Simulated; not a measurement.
# Cost against accuracy in the optics of GaS (model structure)

Aim: to see which settings the spectrum of GaS (model structure) depends on, and what each costs. The structure is a model built here, which may or may not match a known phase.

Program: an electronic-structure code. Level of theory: DFT, PBE, plane-wave PAW, default files, scalar-relativistic, independent-particle optical response without local fields. Results are calculated unless marked as measured.

Most raw output is cut from this account.

**1. The starting structure**

The cell holds 4 atoms: 2 Ga and 2 S. Its edges and angles: a = 4.118 Å, b = 3.653 Å, c = 28.891 Å, α = 90.0°, β = 90.0°, γ = 90.0°. All In replaced by Ga in a single layer of InS. Vacuum lies along c. The height across the vacuum is the one that the program set for its solve, not the one typed.

As a file:

```cif
data_structure
_symmetry_space_group_name_H-M 'P 1'
_symmetry_Int_Tables_number 1
_cell_length_a 4.1183
_cell_length_b 3.6529
_cell_length_c 28.8911
_cell_angle_alpha 90.000
_cell_angle_beta 90.000
_cell_angle_gamma 90.000
_cell_volume 434.63
loop_
_atom_site_label
_atom_site_type_symbol
_atom_site_fract_x
_atom_site_fract_y
_atom_site_fract_z
_atom_site_occupancy
Ga1 Ga 0.00000 0.00000 0.28036 1
Ga2 Ga 0.50000 0.50000 0.36847 1
S3 S 0.63000 0.50000 0.28856 1
S4 S 0.13000 0.00000 0.36028 1
```

**2. Relaxation**

The structure was built or cut out here, so it is relaxed before any spectrum is computed.

This step: DFT, PBE, plane-wave PAW, default files, scalar-relativistic, relaxation.

input.yaml reads:

```yaml
crystal:
  lattice:
    - [4.1182915, 0.0, 0.0]
    - [0.0, 3.65287449, 0.0]
    - [0.0, 0.0, 18.745636]
  atoms:
    - { symbol: Ga, position: [0.0, 0.0, 0.43210289] }
    - { symbol: Ga, position: [0.5, 0.5, 0.56789711] }
    - { symbol: S, position: [0.63, 0.5, 0.44473491] }
    - { symbol: S, position: [0.13, 0.0, 0.55526509] }
  periodic: [true, true, false]
kpoints:
  mp_grid: { grid: [7, 7, 1] }
scf:
  occupations: { method: fermi_dirac, width: 0.05 }
hamiltonian:
  xc: pbe
  pseudopotentials: { kind: paw }
output:
  forces: true
  stress: true
relax:
  f_tol: 0.02
  max_steps: 50
  cell: {}
```

Launch:

```bash
> dft run input.yaml --threads 4 --pin off --max-ram 8192MiB --backend cpu --events-out ev --progress --plain --runs-dir out
```

It took 21 s on 4 threads of Intel Xeon Platinum 8488C (Sapphire Rapids), shared host; peak memory 0.77 GiB; 77 s of CPU time.

With the open boundary the program solves in a cell lengthened to 28.9 Å along the normal; volumes below are of that cell.

Relaxation path:

| step | energy less that of the first step (eV) | largest force component (eV/Å) | volume (Å³) |
| --- | --- | --- | --- |
| 1 | 0.0000 | 1.1305 | 434.63 |
| 2 | -0.3721 | 0.8153 | 429.58 |
| 3 | -0.6476 | 0.1465 | 420.00 |
| 4 | -0.7332 | 0.2823 | 408.69 |
| 5 | -0.8575 | 0.1672 | 386.28 |
| 6 | -0.8684 | 0.0252 | 385.38 |
| 7 | -0.8686 | 0.0018 | 385.08 |
| 8* | -0.8669 | 0.0018 | 385.08 |

Relaxation steps marked * repeat the geometry before them on a plane-wave basis chosen anew for their cell, so energy and pressure can jump there.

Forces are held to the 4 operations that the run works with; a distortion that breaks them can't arise in this run.

| cell as run | before | after | change |
| --- | --- | --- | --- |
| a (Å) | 4.118 | 3.651 | -11.3 % |
| b (Å) | 3.653 | 3.651 | -0.1 % |

The atoms that moved most (Å, along periodic axes as changes of fractional coordinates times the final cell, across vacuum about the mean position):

| atom | dx | dy | dz | length |
| --- | --- | --- | --- | --- |
| S3 | -0.237 | 0.000 | -0.380 | 0.448 |
| S4 | -0.237 | 0.000 | 0.380 | 0.448 |
| Ga1 | 0.237 | 0.000 | 0.146 | 0.279 |
| Ga2 | 0.237 | 0.000 | -0.146 | 0.279 |

The relaxation ends with a largest force component of 0.0018 eV/Å.

**3. Spectrum**

The spectrum is a sum over vertical transitions between filled and empty bands at the fixed density, so many empty bands are needed.

This step: DFT, PBE, plane-wave PAW, default files, scalar-relativistic, independent-particle optical response without local fields.

input.yaml reads:

```yaml
crystal:
  lattice:
    - [3.6511118079, 0.0, 0.0]
    - [0.0, 3.6505689379, 0.0]
    - [0.0, 0.0, 17.83]
  atoms:
    - { symbol: Ga, position: [0.0649956021, 0.0, 0.4367950515] }
    - { symbol: Ga, position: [0.5649956021, 0.5, 0.5632049485] }
    - { symbol: S, position: [0.5650043979, 0.5, 0.4206106888] }
    - { symbol: S, position: [0.0650043979, 0.0, 0.5793893112] }
kpoints:
  mp_grid: { grid: [10, 10, 1] }
scf:
  occupations: { method: fermi_dirac, width: 0.05 }
hamiltonian:
  xc: pbe
  pseudopotentials: { kind: paw }
output:
  optics:
    e_range: [0, 20]
    de: 0.05
    sigma: 0.05
    drude_damping: 0.1
    nscf_kmesh: { grid: [18, 18, 1] }
    bands: { spectra_wanted_up_to: 20 }
```

Elapsed: 60 s, on 4 threads; peak memory 3.1 GiB; 3.9 min of CPU time.

Read-outs, printed or worked out from the files:

- strongest absorbance peak: 3.795 eV
- peak absorbance: 16.63 %
- bands summed: 107
- spectra valid up to: 28.42 eV
- program's estimate of the k-sum error in Im epsilon: 0.28 %
- electrons in the f-sum: 18.53

The absorbance of the free sheet, E ∥ x or y has structure finer than the step of the table below, so its rows give means over 0.5 eV, whole bins alone (the curve runs from 0.3 to 20 eV). Peaks (eV: height): 3.80: 16.6, 4.85: 15.6, 5.40: 14.3, 7.40: 10.7, 8.40: 9.88, 8.90: 7.95.

The absorbance of the free sheet, E ∥ x or y by photon energy; means over each step:

| photon energy (eV) | absorbance of the free sheet, E ∥ x or y (%) |
| --- | --- |
| 1.0 | 2.17 |
| 1.5 | 0.957 |
| 2.0 | 0.573 |
| 2.5 | 1.75 |
| 3.0 | 6.57 |
| 3.5 | 13.4 |
| 4.0 | 11.2 |
| 4.5 | 7.67 |
| 5.0 | 12.9 |
| 5.5 | 12.7 |
| 6.0 | 10.3 |
| 6.5 | 8.27 |
| 7.0 | 8.02 |
| 7.5 | 9.64 |
| 8.0 | 8.05 |
| 8.5 | 7.47 |
| 9.0 | 7.20 |
| 9.5 | 6.68 |
| 10.0 | 6.02 |
| 10.5 | 3.87 |
| 11.0 | 3.34 |
| 11.5 | 2.93 |
| 12.0 | 2.98 |
| 12.5 | 2.67 |
| 13.0 | 2.38 |
| 13.5 | 2.13 |
| 14.0 | 2.59 |
| 14.5 | 2.05 |
| 15.0 | 2.07 |
| 15.5 | 1.84 |
| 16.0 | 1.57 |
| 16.5 | 1.29 |
| 17.0 | 1.31 |
| 17.5 | 2.13 |
| 18.0 | 1.89 |
| 18.5 | 2.62 |
| 19.0 | 2.02 |
| 19.5 | 2.00 |

**4. Open boundary along the normal**

A sheet's results per area should not hang on the cell's height; this step tests that.

input.yaml: that of step 3 with these lines changed.

```diff
@@ -10,2 +10,3 @@
     - { symbol: S, position: [0.0650043979, 0.0, 0.5793893112] }
+  periodic: [true, true, false]
 kpoints:
```

The job ended after 3 min (4 threads; peak memory 3.8 GiB).

Read-outs, printed or worked out from the files:

```
bands summed                                        : 148
spectra valid up to                                 : 29.22 eV
program's estimate of the k-sum error in Im epsilon : 0.27 %
electrons in the f-sum                              : 18.68
```

The absorbance of the free sheet has structure finer than the step of the table below, so its rows give means over 0.5 eV, whole bins alone (the curve runs from 0.3 to 20 eV). Peaks (eV: height): base run 3.80: 16.6, 4.85: 15.6, 5.40: 14.3, 7.40: 10.7, 8.40: 9.88, 8.90: 7.95; open boundary along the normal 3.80: 16.6, 4.85: 15.6, 5.40: 14.2, 7.40: 11.0, 8.40: 10.1, 8.90: 7.84.

The runs together. Absorbance of the free sheet against photon energy; means over each step:

| photon energy (eV) | base run (%) | open boundary along the normal (%) |
| --- | --- | --- |
| 1.0 | 2.17 | 2.17 |
| 1.5 | 0.957 | 0.957 |
| 2.0 | 0.573 | 0.573 |
| 2.5 | 1.75 | 1.75 |
| 3.0 | 6.57 | 6.57 |
| 3.5 | 13.4 | 13.4 |
| 4.0 | 11.2 | 11.2 |
| 4.5 | 7.67 | 7.67 |
| 5.0 | 12.9 | 12.9 |
| 5.5 | 12.7 | 12.7 |
| 6.0 | 10.3 | 10.2 |
| 6.5 | 8.27 | 8.26 |
| 7.0 | 8.02 | 8.05 |
| 7.5 | 9.64 | 9.57 |
| 8.0 | 8.05 | 8.02 |
| 8.5 | 7.47 | 7.59 |
| 9.0 | 7.20 | 7.15 |
| 9.5 | 6.68 | 6.71 |
| 10.0 | 6.02 | 5.94 |
| 10.5 | 3.87 | 3.87 |
| 11.0 | 3.34 | 3.31 |
| 11.5 | 2.93 | 3.12 |
| 12.0 | 2.98 | 3.01 |
| 12.5 | 2.67 | 2.34 |
| 13.0 | 2.38 | 2.44 |
| 13.5 | 2.13 | 2.39 |
| 14.0 | 2.59 | 2.43 |
| 14.5 | 2.05 | 2.17 |
| 15.0 | 2.07 | 1.97 |
| 15.5 | 1.84 | 1.91 |
| 16.0 | 1.57 | 1.43 |
| 16.5 | 1.29 | 1.35 |
| 17.0 | 1.31 | 1.36 |
| 17.5 | 2.13 | 2.06 |
| 18.0 | 1.89 | 1.93 |
| 18.5 | 2.62 | 2.65 |
| 19.0 | 2.02 | 2.04 |
| 19.5 | 2.00 | 1.99 |

The strongest peak stays at 3.79 eV, at 3.0 times the base run's time.

**5. Outcome**

```yaml
strongest_absorbance_peak: 3.79 eV
peak_absorbance: 16.6 %
```

In words: In the base run the highest peak of the absorbance, the carriers’ rise at the lowest energies apart, is 16.6 % of normally incident light, at 3.79 eV (E ∥ x, up to 20 eV). The carriers' damping of 0.1 eV is typed, not computed; it shapes the response at the lowest energies. In the base run the cell is 17.8 Å high, and the in-plane polarisability is (ε − 1) times that height over 4π; a run in another cell uses its own height. The Fermi-Dirac width of 0.05 eV acts as an electron temperature of 580 K in the carriers' term.

[Logs are printed without paths, hosts, clocks, repeated set-up lines and the standing remarks that a program may print on its own settings, such as how far it seeks lower states.]

[Hosts, paths, dates, database ids (printed as entryN), source tags and the programs' standing remarks are cut or masked in the printed files.]
